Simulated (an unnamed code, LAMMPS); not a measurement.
# Site preference of a vacancy of Se in Zn40S29Se11 with crystalline order left by the classical run (80 atoms)

Aim: make a vacancy of Se at several sites of Zn40S29Se11 with crystalline order left by the classical run (80 atoms), relax each, and compare their energies.

Calculated with the unnamed code; Kohn-Sham DFT, PBE, PAW (set soft_2, large core), plane waves.

## Step 1: Set-up

The cell holds 80 atoms: 40 Zn, 29 S and 11 Se. Cell: a = 11.843 Å, b = 11.843 Å, c = 11.843 Å, α = 90.0°, β = 90.0°, γ = 90.0°. 80 atoms (40 Zn, 29 S, 11 Se) placed at random at 4.41 g/cm³, melted at 2500 K for 10 ps at fixed volume with the Stillinger-Weber II-VI potential (Zhou et al., Phys. Rev. B 88, 085309 (2013)). Quenched from 2500 K to 300 K at 4 K/ps and fixed volume, annealed at 800 K for 50 ps, held 5 ps.

What the set-up can't give: The quench rate of 4 K/ps is many orders above laboratory rates, so the cell is likely richer in defects and strain than a real sample. The starting topology of bonds comes from the classical model, and needn't be the one that DFT or experiment would give. The Brillouin zone is sampled at Γ only, in a cell whose shortest periodic width is 12 Å.

## Step 2: Single point at the start

The forces at the start show how far the geometry lies from a minimum of this functional.

input.yaml

```yaml
crystal:
  lattice:
    - [11.8432, 0.0, 0.0]
    - [0.0, 11.8432, 0.0]
    - [0.0, 0.0, 11.8432]
  atoms:
    - { symbol: Zn, position: [0.45983, 0.50851, 0.17046] }
    - { symbol: Zn, position: [0.4658, 0.00815, 0.1514] }
    - { symbol: Zn, position: [0.36049, 0.74487, 0.36156] }
    - { symbol: Zn, position: [0.16322, 0.49247, 0.26216] }
    - { symbol: Zn, position: [0.96049, 0.49812, 0.65073] }
    - { symbol: Zn, position: [0.1617, 0.01197, 0.25733] }
    - { symbol: Zn, position: [0.67092, 0.2471, 0.26814] }
    - { symbol: Zn, position: [0.57342, 0.75817, 0.9547] }
    - { symbol: Zn, position: [0.54827, 0.25408, 0.94477] }
    - { symbol: Zn, position: [0.45875, 0.2483, 0.65548] }
    - { symbol: Zn, position: [0.36286, 0.50284, 0.856] }
    - { symbol: Zn, position: [0.56553, 0.99371, 0.44504] }
    - { symbol: Zn, position: [0.2624, 0.49927, 0.55464] }
    - { symbol: Zn, position: [0.56084, 0.49188, 0.45315] }
    - { symbol: Zn, position: [0.07802, 0.49548, 0.95784] }
    - { symbol: Zn, position: [0.78028, 0.99715, 0.05768] }
    - { symbol: Zn, position: [0.26456, 0.75127, 0.06701] }
    - { symbol: Zn, position: [0.96109, 0.24912, 0.16727] }
    - { symbol: Zn, position: [0.16712, 0.25739, 0.75119] }
    - { symbol: Zn, position: [0.86852, 0.99473, 0.35795] }
    - { symbol: Zn, position: [0.2543, 0.25256, 0.05542] }
    - { symbol: Zn, position: [0.05258, 0.24103, 0.45187] }
    - { symbol: Zn, position: [0.75266, 0.74648, 0.5534] }
    - { symbol: Zn, position: [0.6626, 0.50913, 0.75311] }
    - { symbol: Zn, position: [0.17111, 0.74819, 0.75011] }
    - { symbol: Zn, position: [0.86627, 0.74282, 0.85372] }
    - { symbol: Zn, position: [0.074, 0.00825, 0.95184] }
    - { symbol: Zn, position: [0.86418, 0.24857, 0.8498] }
    - { symbol: Zn, position: [0.85998, 0.49351, 0.36088] }
    - { symbol: Zn, position: [0.26949, 0.00224, 0.55767] }
    - { symbol: Zn, position: [0.96494, 0.00209, 0.64846] }
    - { symbol: Zn, position: [0.76797, 0.5035, 0.0565] }
    - { symbol: Zn, position: [0.66881, 0.75205, 0.25942] }
    - { symbol: Zn, position: [0.76362, 0.25453, 0.56491] }
    - { symbol: Zn, position: [0.97079, 0.74313, 0.15858] }
    - { symbol: Zn, position: [0.35916, 0.25786, 0.35062] }
    - { symbol: Zn, position: [0.05902, 0.73844, 0.44233] }
    - { symbol: Zn, position: [0.65196, 0.9916, 0.76239] }
    - { symbol: Zn, position: [0.36458, 0.00453, 0.85546] }
    - { symbol: Zn, position: [0.45576, 0.74677, 0.6517] }
    - { symbol: S, position: [0.21553, 0.87241, 0.90393] }
    - { symbol: S, position: [0.22118, 0.37468, 0.90311] }
    - { symbol: S, position: [0.51761, 0.63285, 0.31609] }
    - { symbol: S, position: [0.7205, 0.86922, 0.4065] }
    - { symbol: S, position: [0.71486, 0.37123, 0.41561] }
    - { symbol: S, position: [0.81643, 0.62243, 0.20761] }
    - { symbol: S, position: [0.5137, 0.38465, 0.80087] }
    - { symbol: S, position: [0.40095, 0.13046, 0.99985] }
    - { symbol: S, position: [0.60326, 0.61832, 0.60659] }
    - { symbol: S, position: [0.30908, 0.62231, 0.7022] }
    - { symbol: S, position: [0.01435, 0.127, 0.79862] }
    - { symbol: S, position: [0.51118, 0.12753, 0.31084] }
    - { symbol: S, position: [0.21188, 0.62282, 0.40811] }
    - { symbol: S, position: [0.81779, 0.12742, 0.21676] }
    - { symbol: S, position: [0.12334, 0.61594, 0.10741] }
    - { symbol: S, position: [0.02093, 0.87732, 0.30344] }
    - { symbol: S, position: [0.80992, 0.38677, 0.70634] }
    - { symbol: S, position: [0.4091, 0.36834, 0.50168] }
    - { symbol: S, position: [0.90372, 0.62998, 0.50823] }
    - { symbol: S, position: [0.11078, 0.1275, 0.11205] }
    - { symbol: S, position: [0.90384, 0.1283, 0.50648] }
    - { symbol: S, position: [0.30595, 0.12698, 0.70613] }
    - { symbol: S, position: [0.41752, 0.87662, 0.50236] }
    - { symbol: S, position: [0.3099, 0.38261, 0.19767] }
    - { symbol: S, position: [0.71626, 0.62582, 0.90753] }
    - { symbol: S, position: [0.11246, 0.37683, 0.59798] }
    - { symbol: S, position: [0.21288, 0.12427, 0.41137] }
    - { symbol: S, position: [0.50383, 0.8695, 0.80203] }
    - { symbol: S, position: [0.01225, 0.37207, 0.30948] }
    - { symbol: Se, position: [0.42123, 0.63211, 0.01276] }
    - { symbol: Se, position: [0.8118, 0.8718, 0.70299] }
    - { symbol: Se, position: [0.9218, 0.3792, 0.00643] }
    - { symbol: Se, position: [0.02419, 0.62047, 0.80996] }
    - { symbol: Se, position: [0.61114, 0.37907, 0.10823] }
    - { symbol: Se, position: [0.60953, 0.11524, 0.60269] }
    - { symbol: Se, position: [0.92716, 0.87381, 0.99541] }
    - { symbol: Se, position: [0.70879, 0.12263, 0.9087] }
    - { symbol: Se, position: [0.62125, 0.88876, 0.10658] }
    - { symbol: Se, position: [0.31845, 0.88222, 0.21515] }
    - { symbol: Se, position: [0.11452, 0.87099, 0.59459] }
kpoints:
  mp_grid: { grid: [1, 1, 1] }
hamiltonian:
  xc: pbe
  pseudopotentials: { kind: paw, core: large }
scf:
  occupations: { method: gaussian, width: 0.025 }
output:
  forces: true
```

Launch:

```bash
$ dft run input.yaml --threads 4 --pin off --max-ram 8192MiB --backend cpu --events-out ev --progress --plain --runs-dir out
```

Numbers of over 12 decimals in the logs are rounded to 6 here.

The log of the run:

```text
[...]
Pseudopotentials: kind: paw
Pseudopotential: Zn, paw, valence charge 12, recommended cutoff 420 eV (normal), Zn.paw
Pseudopotential: S, paw, valence charge 6, recommended cutoff 420 eV (normal), S.paw
Pseudopotential: Se, paw, valence charge 6, recommended cutoff 420 eV (normal), Se.paw#standard-large-core
[...]
Crystal: 80 atoms, lattice volume = 1661.144 Å³
Basis set: ecut = 420 eV, 32423 PW (Γ), exchange–correlation on 160×160×160 points (8 copies of the dense FFT grid, shifted against one another)
Bands: 440, of which v1, the nominal top of the filled ones, is band 360 counted from 1 (359 counted from 0)
Symmetry: 1 space group operations
Space group: P1 (ITA 1), of the structure as read, at distance tolerance 1.2e-4 Å
k-points: 1
[...]
Initial density: superposition of atomic densities (chi_scale 0.1, normalization cell, long waves kept (reshape's long-wave potential 0.05 eV rms))
Initial wavefunctions: pseudopotential atomic-orbital guess
[...]
SCF iter   1: F=—  HF=-187344.189600 eV  |F-HF|=—  |Δ(HF+E_count)|=         —  Δρ=3.81e-2  dr2=1.49e1  ethr=3.10e-3  ⟨swp⟩=8.0  Hψ=2088  notcnv=0  defer=35
preconditioner: auto → Resta (q_TF=auto, 2.373 Å⁻¹)  ε∞=6.1  [insulator: Δε(μ)=1.744 eV  Ē_g=10.777 eV  σ=0.025 eV  W_gap=1.00  n_scr=388 (ndim 8)  ℏωp=24.4 eV  f_vac=0.000  D(μ)=0.00/eV (n_scr^D=0)  ε∞_Penn≈6.1]
SCF iter   2: F=—  HF=-187340.992962 eV  |F-HF|=—  |Δ(HF+E_count)|=    3.20e0  Δρ=1.57e-2  dr2=3.45e0  ethr=2.07e-3  ⟨swp⟩=2.0  Hψ=755  notcnv=0  defer=74
SCF iter   3: F=—  HF=-187340.628830 eV  |F-HF|=—  |Δ(HF+E_count)|=   3.64e-1  Δρ=1.04e-2  dr2=1.17e0  ethr=4.79e-4  ⟨swp⟩=2.0  Hψ=692  notcnv=0  defer=74
SCF iter   4: F=—  HF=-187340.307644 eV  |F-HF|=—  |Δ(HF+E_count)|=   3.21e-1  Δρ=3.10e-3  dr2=1.17e-1  ethr=1.63e-4  ⟨swp⟩=2.0  Hψ=830  notcnv=0  defer=76
SCF iter   5: F=—  HF=-187340.361154 eV  |F-HF|=—  |Δ(HF+E_count)|=   5.35e-2  Δρ=6.65e-4  dr2=9.80e-3  ethr=1.62e-5  ⟨swp⟩=3.0  Hψ=1048  notcnv=0  defer=53
automatic band count: iteration 5 solves 417 bands in place of 440: the levels show a gap, and the empty bands left out lie too high to hold charge; the band table lists the bands solved (type scf.n_extra_bands for more)
SCF iter   6: F=—  HF=-187340.369947 eV  |F-HF|=—  |Δ(HF+E_count)|=   8.79e-3  Δρ=3.29e-4  dr2=1.66e-3  ethr=1.36e-6  ⟨swp⟩=2.0  Hψ=727  notcnv=0  defer=53
SCF iter   7: F=—  HF=-187340.371659 eV  |F-HF|=—  |Δ(HF+E_count)|=   1.71e-3  Δρ=3.27e-4  dr2=1.12e-3  ethr=2.30e-7  ⟨swp⟩=2.0  Hψ=724  notcnv=0  defer=53
[...]
SCF iter  11: F=—  HF=-187340.371512 eV  |F-HF|=—  |Δ(HF+E_count)|=   4.56e-7  Δρ=4.21e-6  dr2=2.30e-7  ethr=1.92e-10  ⟨swp⟩=2.0  Hψ=684  notcnv=0  defer=53
SCF iter  12: F=-187340.371512 eV  HF=-187340.371512 eV  |F-HF|=5.15e-8  |Δ(HF+E_count)|=   6.10e-8  Δρ=1.37e-6  dr2=3.57e-8  ethr=1.39e-11  ⟨swp⟩=5.0  Hψ=1527  notcnv=0
SCF 1 converged in 12 iterations: F = -187340.371512 eV  dr2 = 3.57e-8
[...]
SCF converged after 12 iterations
Free energy (F): -187340.371512 eV
Harris-Foulkes:  -187340.371512 eV  (|F-HF|=5.15e-8)
Internal energy: -187340.371512 eV  (E = F + TS)
E sigma→0 (E₀):  -187340.371512 eV
Fermi energy:    6.540649 eV
--- Per-component energies (eV) ---
[...]
Σ components = -187340.371512   (vs F -187340.371512, Δ=0.00e0)
--- Forces (eV/Å), atoms counted from 1 ---
  atom   1  Zn     0.31335018    -0.07176399    -0.00150135
  atom   2  Zn    -0.15071513     0.80572273     0.12899366
  atom   3  Zn     0.18452853     0.08595490     0.25916314
  atom   4  Zn    -0.13434206     0.33490131    -0.10368412
[...]
atom  80  Se     0.05939289     0.10518566     0.20689533
  max |Σ_I F_I| component: 6.93e-6 eV/Å
```

It took 25 s on 4 threads of Arm Neoverse V1, shared host; peak memory 2.3 GiB; 97 s of CPU time.

Reading the cycles: dr2 is the Hartree energy of the density residual (eV), the measure of convergence; HF is the Harris–Foulkes estimate of the energy, which meets the free energy F at convergence.

The program notes that potentials were chosen by core size.

The r.m.s. force at the start is 0.29 eV/Å.

## Step 3: Relaxation

The atoms are relaxed in the fixed cell, aiming at the force tolerance of the input.

input.yaml

```yaml
crystal:
  lattice:
    - [11.8432, 0.0, 0.0]
    - [0.0, 11.8432, 0.0]
    - [0.0, 0.0, 11.8432]
  atoms:
    [... the 80 atom lines of step 2 ...]
kpoints:
  mp_grid: { grid: [1, 1, 1] }
hamiltonian:
  xc: pbe
  pseudopotentials: { kind: paw, core: large }
scf:
  occupations: { method: gaussian, width: 0.025 }
output:
  forces: true
relax:
  f_tol: 0.05
  max_steps: 120
```

The log of the run:

```text
[...]
Crystal: 80 atoms, lattice volume = 1661.144 Å³
Basis set: ecut = 420 eV, 32423 PW (Γ), exchange–correlation on 160×160×160 points (8 copies of the dense FFT grid, shifted against one another)
Bands: 440, of which v1, the nominal top of the filled ones, is band 360 counted from 1 (359 counted from 0)
Symmetry: 1 space group operations
[...]
k-points: 1
[...]
SCF iter   1: F=—  HF=-187344.189602 eV  |F-HF|=—  |Δ(HF+E_count)|=         —  Δρ=3.81e-2  dr2=1.49e1  ethr=3.10e-3  ⟨swp⟩=8.0  Hψ=2088  notcnv=0  defer=35
[...]
SCF iter   9: F=-187340.371507 eV  HF=-187340.371507 eV  |F-HF|=1.48e-7  |Δ(HF+E_count)|=   4.12e-5  Δρ=2.47e-5  dr2=6.16e-6  ethr=7.21e-9  ⟨swp⟩=4.0  Hψ=1484  notcnv=0
SCF 1 converged in 9 iterations: F = -187340.371507 eV  dr2 = 6.16e-6
[...]
relax step   1: F+E_penalty+E_count = -187340.37150724 eV  Δ(F+E_penalty+E_count) = +0.000e0 eV  max|allowed force component| = 8.738e-1 eV/Å  Δτ_max = 0.0000 Å  (9 SCF iters, dr2 threshold 6.25e-5 eV, accepted)
[...]
relax step   2: F+E_penalty+E_count = -187341.57194860 eV  Δ(F+E_penalty+E_count) = -1.200e0 eV  max|allowed force component| = 4.702e-1 eV/Å  Δτ_max = 0.1420 Å  (6 SCF iters, dr2 threshold 4.77e-5 eV, accepted)
[...]
relax step   3: F+E_penalty+E_count = -187341.81395887 eV  Δ(F+E_penalty+E_count) = -2.420e-1 eV  max|allowed force component| = 2.784e-2 eV/Å  Δτ_max = 0.1050 Å  (7 SCF iters, dr2 threshold 1.38e-5 eV, accepted)
[...]
relax step   4: F+E_penalty+E_count = -187341.81396791 eV  Δ(F+E_penalty+E_count) = -9.035e-6 eV  max|allowed force component| = 2.785e-2 eV/Å  Δτ_max = 0.0000 Å  (4 SCF iters, accepted)
SCF converged after 4 iterations
Free energy (F): -187341.813968 eV
[...]
Internal energy: -187341.813968 eV  (E = F + TS)
E sigma→0 (E₀):  -187341.813968 eV
Fermi energy:    6.550531 eV
[...]
--- Forces (eV/Å), atoms counted from 1 ---
  atom   1  Zn    -0.00924718    -0.00255357     0.01244559
  atom   2  Zn     0.00579880     0.01361087     0.00666666
  atom   3  Zn     0.00802295    -0.01436844     0.00227694
  atom   4  Zn     0.00589102    -0.00092530     0.00456865
  atom   5  Zn    -0.00085485    -0.00131609    -0.02266759
  atom   6  Zn     0.00908889    -0.01801521     0.00020815
  atom   7  Zn    -0.00207127    -0.00443945     0.00612392
  atom   8  Zn    -0.01635289     0.00739456     0.01833440
  atom   9  Zn     0.01351378     0.00381035     0.00269348
  atom  10  Zn     0.01023698     0.01395729    -0.01244795
  atom  11  Zn     0.00878373     0.00568362    -0.00013798
  atom  12  Zn     0.00373251     0.00517555     0.00420912
  atom  13  Zn     0.02384380    -0.00337989    -0.01786812
  atom  14  Zn    -0.00266547    -0.00917539    -0.00670317
[...]
atom  79  Se    -0.02311580     0.00665193     0.00050995
  atom  80  Se     0.00647446    -0.01639390     0.00469276
  max |Σ_I F_I| component: 1.49e-5 eV/Å
--- Relaxed structure (4 steps of the walk, 4 accepted, 0 SCFs on fresh bases) ---
  F+E_penalty+E_count = -187341.81396791 eV   max|allowed force component| = 2.785e-2 eV/Å
  atoms:
    - { symbol: Zn, position: [0.457187, 0.501127, 0.165351] }
    - { symbol: Zn, position: [0.461078, 0.010147, 0.153897] }
    - { symbol: Zn, position: [0.363152, 0.746095, 0.362493] }
    - { symbol: Zn, position: [0.162624, 0.498216, 0.258312] }
[...]
- { symbol: Se, position: [0.117363, 0.877373, 0.602807] }
```

Wall time 64 s (4 threads); peak memory 2.4 GiB.

The relaxation converged after 4 steps, 1.44 eV below its start, with a largest force component of 0.028 eV/Å.

## Step 4: Single point at the relaxed geometry

One more single point at the end of the walk gives the fuller output and checks the residual forces.

input.yaml

```yaml
crystal:
  lattice:
    - [11.8432, 0.0, 0.0]
    - [0.0, 11.8432, 0.0]
    - [0.0, 0.0, 11.8432]
  atoms:
    - { symbol: Zn, position: [0.45719, 0.50113, 0.16535] }
    - { symbol: Zn, position: [0.46108, 0.01015, 0.1539] }
    - { symbol: Zn, position: [0.36315, 0.74609, 0.36249] }
    - { symbol: Zn, position: [0.16262, 0.49822, 0.25831] }
    - { symbol: Zn, position: [0.96518, 0.49631, 0.64942] }
    - { symbol: Zn, position: [0.15647, 0.00493, 0.26004] }
    [... 68 atom lines left out ...]
    - { symbol: Se, position: [0.61264, 0.12575, 0.60107] }
    - { symbol: Se, position: [0.91825, 0.87544, 0.00829] }
    - { symbol: Se, position: [0.71226, 0.12702, 0.90542] }
    - { symbol: Se, position: [0.61274, 0.87578, 0.10724] }
    - { symbol: Se, position: [0.31095, 0.87722, 0.20951] }
    - { symbol: Se, position: [0.11736, 0.87737, 0.60281] }
kpoints:
  mp_grid: { grid: [1, 1, 1] }
hamiltonian:
  xc: pbe
  pseudopotentials: { kind: paw, core: large }
scf:
  occupations: { method: gaussian, width: 0.025 }
output:
  forces: true
  stress: true
  populations: true
  dos:
    method: { smearing: { sigma: 0.08 } }
    de: 0.1
    projected: { site_lists: { S: [S], Se: [Se], Zn: [Zn] } }
  eigenvalues: true
  write_density: true
  write_potential: true
  volumetric_format: npy
  elf: true
```

The log of the run:

```text
[...]
Crystal: 80 atoms, lattice volume = 1661.144 Å³
Basis set: ecut = 420 eV, 32423 PW (Γ), exchange–correlation on 160×160×160 points (8 copies of the dense FFT grid, shifted against one another)
Bands: 440, of which v1, the nominal top of the filled ones, is band 360 counted from 1 (359 counted from 0)
Symmetry: 1 space group operations
[...]
k-points: 1
[...]
SCF iter   1: F=—  HF=-187345.562360 eV  |F-HF|=—  |Δ(HF+E_count)|=         —  Δρ=3.81e-2  dr2=1.47e1  ethr=3.10e-3  ⟨swp⟩=7.0  Hψ=1947  notcnv=0  defer=69
[...]
SCF iter  12: F=-187341.813971 eV  HF=-187341.813971 eV  |F-HF|=1.63e-9  |Δ(HF+E_count)|=   1.86e-8  Δρ=1.19e-6  dr2=2.16e-8  ethr=1.39e-11  ⟨swp⟩=10.0  Hψ=3208  notcnv=0
SCF 1 converged in 12 iterations: F = -187341.813971 eV  dr2 = 2.16e-8
[...]
SCF converged after 12 iterations
Free energy (F): -187341.813971 eV
[...]
Internal energy: -187341.813971 eV  (E = F + TS)
E sigma→0 (E₀):  -187341.813971 eV
Fermi energy:    6.550539 eV
[...]
--- Forces (eV/Å), atoms counted from 1 ---
  atom   1  Zn    -0.00937737    -0.00317893     0.01232079
  atom   2  Zn     0.00551947     0.01340423     0.00637594
  atom   3  Zn     0.00820480    -0.01412765     0.00246935
  atom   4  Zn     0.00638909    -0.00144687     0.00452148
  atom   5  Zn    -0.00147309    -0.00131729    -0.02222181
  atom   6  Zn     0.00925690    -0.01777644    -0.00001289
  atom   7  Zn    -0.00182681    -0.00480400     0.00630019
  atom   8  Zn    -0.01615615     0.00774029     0.01819775
  atom   9  Zn     0.01364870     0.00333497     0.00250173
  atom  10  Zn     0.01053372     0.01396194    -0.01248172
  atom  11  Zn     0.00903877     0.00593474    -0.00012995
  atom  12  Zn     0.00355055     0.00562034     0.00431817
  atom  13  Zn     0.02375300    -0.00369717    -0.01841889
  atom  14  Zn    -0.00240169    -0.00932320    -0.00650191
[...]
atom  79  Se    -0.02319010     0.00686348     0.00031812
  atom  80  Se     0.00666503    -0.01597044     0.00434289
  max |Σ_I F_I| component: 4.86e-6 eV/Å
--- Stress (GPa, compression-positive) ---
        2.438142       0.006861      -0.000182
        0.006861      -3.010600      -0.004714
       -0.000182      -0.004714       2.438129
  P = ⅓ Tr σ = 0.6219 GPa (6.219 kbar)
--- Band table (eV) ---
[...]
--- Löwdin populations: 80 sites ---
  site symbol       q [e]
     0     Zn     10.7344
     1     Zn     10.7343
     2     Zn     10.7314
[...]
79     Se      7.0609
  spilling = 0.010911 (of n_electrons = 720.000000)
```

Elapsed: 43 s, on 4 threads; peak memory 2.4 GiB.

The run gave:

| Property | Result |
| --- | --- |
| free energy | -187341.8140 eV |
| free energy per atom | -2341.7727 eV/atom |
| SCF cycles | 12 |
| pressure | 0.6219 GPa |
| r.m.s. force component | 0.00974 eV/Å |
| longest force | 0.03534 eV/Å |
| Fermi energy | 6.551 eV |
| gap (highest filled to lowest empty level) | 1.561 eV |
| spilling of the projection | 0.01091 |

(Continued in part 2 of 2.)

[Logs are printed without paths, hosts, clocks, repeated set-up lines and the standing remarks that a program may print on its own settings, such as how far it seeks lower states.]

[Hosts, paths, dates, database ids (printed as entryN), source tags and the programs' standing remarks are cut or masked in the printed files.]
